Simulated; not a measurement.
# GaN (Fm-3m): converging a phonon calculation, part 3 of 4

Aim: how dense must the meshes and how high the cutoff be for the phonons of GaN (Fm-3m)?

DFT LDA, scalar-relativistic, plane waves, PAW; PAW set soft_1.

So far. Step 11 (Another k mesh, q mesh 2×2×2): The highest optical mode at the zone centre (no LO-TO term) is 257.2 cm⁻¹, +0.0 cm⁻¹ against the base run. Step 12 (Another k mesh, k-mesh 18×18×18, q mesh 2×2×2): The highest optical mode at the zone centre (no LO-TO term) is 257.2 cm⁻¹, +0.0 cm⁻¹ against the base run. The relaxed cell has a = 4.181 Å (conventional setting).

## Step 13: Comparing the runs

Times are for 4 threads of Arm Neoverse V1, shared host. The runs compared:

| no. | k-mesh | lowest mode on the q mesh (acoustic modes at Γ apart) (cm⁻¹) | highest frequency on the path or at a solved wavevector (cm⁻¹) | time | memory (GiB) |
| --- | --- | --- | --- | --- | --- |
| 1 | 8×8×8 | 155.7 | 657.6 | 14 s | 0.45 |
| 2 | 12×12×12 | 155.7 | 657.7 | 33 s | 0.74 |
| 3 | 18×18×18 | 155.7 | 657.8 | 69 s | 1.3 |

The runs together. Phonon density of states against wavenumber; read off at these points; values in 1/cm⁻¹/cell:

| wavenumber (cm⁻¹) | 8×8×8 | 12×12×12 | 18×18×18 |
| --- | --- | --- | --- |
| 5 | 1.0e-5 | 0 | 0 |
| 25 | 1.5e-4 | 1.4e-4 | 1.4e-4 |
| 45 | 5.4e-4 | 5.0e-4 | 5.0e-4 |
| 55 | 8.2e-4 | 7.6e-4 | 7.5e-4 |
| 75 | 0.00163 | 0.00152 | 0.00151 |
| 95 | 0.00289 | 0.00276 | 0.00275 |
| 115 | 0.00576 | 0.00553 | 0.00552 |
| 125 | 0.0115 | 0.0109 | 0.0109 |
| 145 | 0.0290 | 0.0286 | 0.0286 |
| 165 | 0.0253 | 0.0258 | 0.0258 |
| 185 | 0.0174 | 0.0146 | 0.0146 |
| 195 | 0.0174 | 0.0132 | 0.0128 |
| 215 | 0.0155 | 0.0161 | 0.0161 |
| 235 | 0.0121 | 0.0121 | 0.0122 |
| 255 | 0.0176 | 0.0177 | 0.0177 |
| 265 | 0.0205 | 0.0205 | 0.0205 |
| 285 | 0.0185 | 0.0189 | 0.0190 |
| 305 | 0.0160 | 0.0165 | 0.0166 |
| 325 | 0.0155 | 0.0162 | 0.0161 |
| 335 | 0.0105 | 0.0117 | 0.0119 |
| 355 | 0.0114 | 0.0117 | 0.0117 |
| 375 | 0.00856 | 0.00884 | 0.00887 |
| 395 | 0.00755 | 0.00785 | 0.00788 |
| 405 | 0.00747 | 0.00782 | 0.00786 |
| 425 | 0.00608 | 0.00676 | 0.00684 |
| 445 | 0.00476 | 0.00505 | 0.00507 |
| 465 | 0.0035 | 0.00382 | 0.00385 |
| 475 | 0.00276 | 0.00308 | 0.0031 |
| 495 | 5.3e-4 | 7.1e-4 | 7.4e-4 |
| 515 | 0.00164 | 0.00136 | 0.00133 |
| 535 | 0.00369 | 0.00353 | 0.00352 |
| 545 | 0.00477 | 0.00461 | 0.00459 |
| 565 | 0.00748 | 0.00727 | 0.00725 |
| 585 | 0.0104 | 0.0113 | 0.0113 |
| 605 | 0.00824 | 0.00842 | 0.00844 |
| 615 | 0.00824 | 0.0084 | 0.00841 |
| 635 | 0.00838 | 0.00853 | 0.00854 |
| 655 | 0.00289 | 0.003 | 0.00303 |

The runs together, line C_V. C_V against temperature; values in J/mol-atom/K:

```
temperature (K)  8×8×8  12×12×12  18×18×18
              0      0         0         0
             50   2.30      2.23      2.23
            100   8.67      8.52      8.50
            150   13.6      13.4      13.4
            200   16.8      16.7      16.7
            250   19.0      18.9      18.9
            300   20.4      20.3      20.3
            350   21.4      21.4      21.4
            400   22.1      22.1      22.1
            450   22.7      22.6      22.6
            500   23.1      23.0      23.0
            550   23.4      23.3      23.3
            600   23.6      23.6      23.6
            650   23.8      23.8      23.8
            700   23.9      23.9      23.9
            750   24.1      24.1      24.1
            800   24.2      24.2      24.2
            850   24.3      24.2      24.2
            900   24.3      24.3      24.3
            950   24.4      24.4      24.4
           1000   24.4      24.4      24.4
```

## Step 14: Another cutoff, cutoff 170 eV, q mesh 2×2×2

The cutoff is set to 170 eV on a small fixed q mesh.

File input.yaml:

```yaml
crystal:
  lattice:
    - [0.0, 2.0905572122, 2.0905572122]
    - [2.0905572122, 0.0, 2.0905572122]
    - [2.0905572122, 2.0905572122, 0.0]
  atoms:
    - { symbol: Ga, position: [0.0, 0.0, 0.0] }
    - { symbol: "N", position: [0.5, 0.5, 0.5] }
kpoints:
  mp_grid: { grid: [12, 12, 12] }
hamiltonian:
  xc: lda
  pseudopotentials: { kind: paw, paw: { folder: soft_1 }, xc_functional: pbe }
scf:
  occupations: { method: fixed }
output:
  eigenvalues: true
phonons:
  method: dfpt
  qmesh: [2, 2, 2]
  temperatures: { t_max: 1000, t_step: 50 }
  qpath:
    path:
      - [[0.0, 0.0, 0.0], [0.5, 0.0, 0.5], [0.625, 0.25, 0.625]]
      - [[0.375, 0.375, 0.75], [0.0, 0.0, 0.0], [0.5, 0.5, 0.5], [0.5, 0.25, 0.75], [0.5, 0.0, 0.5]]
    npoints: 10
basis:
  ecutwfc: 170
```

The run is started by

```console
> dft run input.yaml --threads 4 --pin off --max-ram 10240MiB --backend cpu --events-out ev --progress --plain --runs-dir out
```

Numbers of over 12 decimals in the logs are rounded to 6 here.

The log of the run:

```text
Warning: basis.ecutwfc = 170 eV is below the records' recommended 420 eV, and the density's cutoff is lower with it unless basis.ecutrho_ratio is high enough to keep the records' density cutoff: compare with a run at a higher cutoff
Engine: dft, aarch64-unknown-linux-gnu
Pseudopotentials: kind: paw
Pseudopotential: Ga, paw, valence charge 13, recommended cutoff 420 eV (normal), soft_1/Ga.paw
Pseudopotential: N, paw, valence charge 5, recommended cutoff 420 eV (normal), soft_1/N.paw
Functional definition: SPW92
  exchange = slater_x
  correlation = pw_c
Crystal: 2 atoms, lattice volume = 18.273 Å³
Basis set: ecut = 170 eV, 89 PW (Γ), exchange–correlation on 30×30×30 points (8 copies of the dense FFT grid, shifted against one another)
Bands: 13, of which v1, the nominal top of the filled ones, is band 9 counted from 1 (8 counted from 0)
Symmetry: 48 space group operations
k-points: 72 of 1728
Non-local potential: Ga, projectors of the file, l = 0: 2, l = 1: 2, l = 2: 3, l = 3: 1
Non-local potential: N, projectors of the file, l = 0: 2, l = 1: 2, l = 2: 1
PAW form: soft (Blöchl's): semilocal exchange-correlation on the pseudo side does not see the compensation charge
PAW frozen core: Ga, regenerated for the run's functional, and the local potential with it (the file was generated under x = pbe(κ = 0.804, μ = 0.219515), c = pbe(β = 0.066725))
PAW frozen core: N, regenerated for the run's functional, and the local potential with it (the file was generated under x = pbe(κ = 0.804, μ = 0.219515), c = pbe(β = 0.066725))
PAW one-centre angular grid: Ga, 590 points (default); XC on 64 Gauss nodes
PAW one-centre angular grid: N, 110 points (default); XC on 64 Gauss nodes
Initial density: superposition of atomic densities (chi_scale 0.1, normalization cell, long waves kept (reshape's long-wave potential 0.00 eV rms))
Initial wavefunctions: pseudopotential atomic-orbital guess
Functional: x = slater, c = lda
SCF iter   1: F=—  HF=-4062.236382 eV  |F-HF|=—  |Δ(HF+E_count)|=         —  Δρ=1.22e-1  dr2=1.13e0  ethr=3.10e-3  ⟨swp⟩=3.2  Hψ=4095  notcnv=0  defer=47
preconditioner: auto → none  [insulator: Δε(μ)=0.141 eV  Ē_g=19.496 eV  n_scr=8 (ndim 8)  ℏωp=36.9 eV  f_vac=0.002  ε∞_Penn≈4.6]
SCF iter   2: F=—  HF=-4058.032257 eV  |F-HF|=—  |Δ(HF+E_count)|=    4.20e0  Δρ=7.08e-2  dr2=3.75e-1  ethr=3.10e-3  ⟨swp⟩=2.0  Hψ=2448  notcnv=0
SCF iter   3: F=—  HF=-4057.745886 eV  |F-HF|=—  |Δ(HF+E_count)|=   2.86e-1  Δρ=2.82e-2  dr2=1.06e-1  ethr=2.09e-3  ⟨swp⟩=2.3  Hψ=1733  notcnv=0  defer=134
SCF iter   4: F=—  HF=-4057.721439 eV  |F-HF|=—  |Δ(HF+E_count)|=   2.44e-2  Δρ=1.48e-2  dr2=4.19e-2  ethr=5.88e-4  ⟨swp⟩=2.3  Hψ=1539  notcnv=0  defer=140
SCF iter   5: F=—  HF=-4057.707556 eV  |F-HF|=—  |Δ(HF+E_count)|=   1.39e-2  Δρ=6.56e-4  dr2=3.07e-5  ethr=2.33e-4  ⟨swp⟩=2.0  Hψ=1442  notcnv=0  defer=140
[...]
── the response to a field inside a basis, on 12×12×12 k-points: an SCF that follows is theirs, and a resumed run solves both again ──
Bands: 10, of which v1, the nominal top of the filled ones, is band 9 counted from 1 (8 counted from 0)
k-points: 182 of 1728 (irreducible under 12 space group operations)
[...]
Eigensolver: Dense (182 Hₖ)
[...]
SCF 1 converged in 7 iterations: F = -4079.196512 eV  dr2 = 4.84e-9
[...]
DFPT response loops at Γ: mixed as the last ones told, above
response: filled and empty bands overlap between k-points by at least 0.842898 eV. The response is that of the bands as a fill by count takes them. With its lowest levels filled, this crystal is a metal, whose carriers screen fields and displacements
NSCF: frozen V_eff on 72 k-points
NSCF: frozen V_eff on 163 k-points
DFPT response loops at q = (0, 0, 0) (fractional): mixed as the last ones told, above
NSCF: frozen V_eff on 952 k-points
Formed ahead of the stop:
  ε∞ (high-frequency dielectric tensor):
        7.989893    -0.000000    -0.000000
       -0.000000     7.989893    -0.000000
       -0.000000    -0.000000     7.989893
  Born effective charges Z* (e; rows j = field, columns β = displacement):
    site 0:
         3.37413    0.00000   -0.00000
        -0.00000    3.37413   -0.00000
         0.00000   -0.00000    3.37413
    site 1:
        -3.37413   -0.00000    0.00000
         0.00000   -3.37413    0.00000
        -0.00000    0.00000   -3.37413
Step failed. What follows is not a result of the run: it is the report of the last solve that finished, which converged after 8 SCF iterations.
Free energy (F): -4057.707547 eV
Harris-Foulkes:  -4057.707547 eV  (|F-HF|=0.00e0)
Internal energy: -4057.707547 eV  (E = F + TS)
E sigma→0 (E₀):  -4057.707547 eV
Fermi energy:    13.971478 eV
--- Per-component energies (eV) ---
  E_band       = -11.078143
  E_kinetic    = 266.238625
  E_local      = -1088.813501  (includes V_loc(G=0)·N_el)
  E_nonlocal   = -3.968078
  E_hartree    = 757.039347
  E_xc         = -127.012804
  E_vxc        = -138.126859  (∫ρ·V_xc dr)
  E_paw        = -2087.297812  (= ΣΔE_a)
  E_vpaw       = -560.374663  (= ΣTr[D̂ρ^β])
  E_aug_tail   = -0.112426  (compensation charges beyond the density's cutoff)
  E_ewald      = -1775.589423
  E_core_change = 1.808525  (= ΣΔE_core)
  E_smearing   = -0.000000  (= −TS)
  E_closure    = 0.000000  (closes the sum)
  Σ components = -4057.707547   (vs F -4057.707547, Δ=0.00e0)
--- Band table (eV; the first three rows and the last of 72) ---
  k-point 0: bands = [... 5 lower, -5.0669, 13.5090, 13.5090, 13.5090, 14.6767, 28.5080, 28.5080, 28.5080]
  k-point 1: bands = [... 5 lower, -4.9227, 11.8043, 13.0336, 13.0336, 15.8952, 26.0630, 27.2710, 27.2710]
  k-point 2: bands = [... 5 lower, -4.5205, 9.9576, 13.0429, 13.0429, 17.1789, 24.1624, 25.7529, 25.7529]
  k-point 71: bands = [... 5 lower, -0.4828, 7.3594, 7.3594, 8.1755, 18.6534, 22.7588, 23.7930, 23.7930]
End of that report.
Error: the response at this wavevector couples the highest filled band at k = (0, 0.416667, 0) (solve channel 0), 13.953336 eV, to an empty band under it a wavevector away, 13.917752 eV, and its solver takes only pairs whose filled levels lie under their empty ones. Fill the bands by a smearing (scf.occupations.method), at a wavevector that carries the k mesh onto itself
```

Elapsed: 13 s, on 4 threads of Arm Neoverse V1, shared host; peak memory 0.47 GiB.

The run ended with an error after its SCF cycle had converged; no result of it is taken.

## Step 15: Another cutoff, cutoff 230 eV, q mesh 2×2×2

The cutoff is set to 230 eV on a small fixed q mesh.

input.yaml, as its differences from that of step 14:

```diff
@@ -27,2 +27,2 @@
 basis:
-  ecutwfc: 170
+  ecutwfc: 230
```

The log of the run:

```text
[...]
Crystal: 2 atoms, lattice volume = 18.273 Å³
Basis set: ecut = 230 eV, 137 PW (Γ), exchange–correlation on 30×30×30 points (8 copies of the dense FFT grid, shifted against one another)
Bands: 13, of which v1, the nominal top of the filled ones, is band 9 counted from 1 (8 counted from 0)
Symmetry: 48 space group operations
k-points: 72 of 1728
[...]
SCF iter   1: F=—  HF=-4078.416885 eV  |F-HF|=—  |Δ(HF+E_count)|=         —  Δρ=9.88e-2  dr2=1.07e0  ethr=3.10e-3  ⟨swp⟩=3.2  Hψ=3898  notcnv=0  defer=136
[...]
SCF iter   8: F=-4077.874421 eV  HF=-4077.874421 eV  |F-HF|=4.55e-13  |Δ(HF+E_count)|=  6.82e-11  Δρ=6.32e-8  dr2=3.57e-13  ethr=1.00e-12  ⟨swp⟩=4.5  Hψ=3379  notcnv=0
SCF 1 converged in 8 iterations: F = -4077.874421 eV  dr2 = 3.57e-13
[...]
k-points: 163 of 1728 (irreducible under 8 space group operations, time reversal used)
[...]
SCF iter   2: F=-4077.874421 eV  HF=-4077.874421 eV  |F-HF|=0.00e0  |Δ(HF+E_count)|=  8.96e-11  Δρ=2.43e-8  dr2=5.55e-14  ethr=1.00e-12  ⟨swp⟩=4.0  Hψ=6770  notcnv=0
SCF 2 converged in 2 iterations: F = -4077.874421 eV  dr2 = 5.55e-14
[...]
SCF converged after 8 iterations
Free energy (F): -4077.874421 eV
[...]
Internal energy: -4077.874421 eV  (E = F + TS)
E sigma→0 (E₀):  -4077.874421 eV
Fermi energy:    13.232736 eV
[...]
--- Band table (eV; the first three rows and the last of 72) ---
  k-point 0: bands = [... 5 lower, -1.8728, 12.8266, 12.8266, 12.8266, 15.6859, 28.0993, 28.0993, 28.0993]
  k-point 1: bands = [... 5 lower, -2.0763, 11.8343, 12.7163, 12.7163, 16.4019, 26.0830, 27.5311, 27.5311]
  k-point 2: bands = [... 5 lower, -2.0638, 10.2078, 12.7463, 12.7463, 17.5699, 24.2324, 26.1179, 26.1179]
  k-point 71: bands = [... 5 lower, 1.5240, 7.7661, 7.7661, 8.4665, 18.4738, 23.2769, 23.8925, 23.8925]
[...]
ASR residual: 3.613e-5 → 0.000e0 eV/Å²; symmetrization residual: 2.282e-6 eV/Å²
  ASR residual per site (eV/Å²): 3.61e-5 3.05e-5
  Γ frequencies (cm⁻¹): 0.00 0.00 0.00 354.10 354.10 354.10
  Unit cell's response to a homogeneous field, on a k mesh of 12×12×12: 1 representative field direction (Σ response iterations 6)
  ε∞ (high-frequency dielectric tensor):
        8.046709    -0.000000     0.000000
        0.000000     8.046709    -0.000000
       -0.000000    -0.000000     8.046709
  ε⁰ (static dielectric tensor): not given — the deck does not say what the cell's rigid motions are, and on a molecule in a box or a wire the rigid rotations would enter the sum over the modes at Γ. For a crystal or a slab, whose only rigid motions are the translations, set phonons.rigid_motions: translations.
  Born effective charges Z* (e; rows j = field, columns β = displacement):
    site 0:
         3.54215    0.00000   -0.00000
        -0.00000    3.54215    0.00000
         0.00000    0.00000    3.54215
    site 1:
        -3.54215   -0.00000    0.00000
         0.00000   -3.54215   -0.00000
         0.00000   -0.00000   -3.54215
  Z* charge neutrality: 6.496e-5 e pre-enforcement
[...]
optical modes at Γ without the LO–TO term, one row a degenerate level:
      ω (cm⁻¹)  modes    IR ((D/Å)²/amu)
        354.10      3            74.4521
  optical modes at Γ + LO–TO along q̂ = [1.0000, 0.0000, 0.0000]:
      ω (cm⁻¹)  modes    IR ((D/Å)²/amu)
        354.10      2            49.6347
        696.69      1            24.8174
  optical modes at Γ + LO–TO along q̂ = [0.0000, 1.0000, 0.0000]:
      ω (cm⁻¹)  modes    IR ((D/Å)²/amu)
        354.10      2            49.6347
        696.69      1            24.8174
  optical modes at Γ + LO–TO along q̂ = [0.0000, 0.0000, 1.0000]:
      ω (cm⁻¹)  modes    IR ((D/Å)²/amu)
        354.10      2            49.6347
        696.69      1            24.8174
--- Phonons (arbitrary-q DFPT): 3 irreducible q on the 2×2×2 mesh ---
[...]
interpolated dispersion: 63 rows × 6 modes
[...]
```

Run time: 14 s. Hardware: 4 threads; peak memory 0.48 GiB.

The run finished; it serves as a test, and its numbers are not taken as the result.

[end of part 3 of 4]

[Logs are printed without paths, hosts, clocks, repeated set-up lines and the standing remarks that a program may print on its own settings, such as how far it seeks lower states.]

[Hosts, paths, dates, database ids (printed as entryN), source tags and the programs' standing remarks are cut or masked in the printed files.]
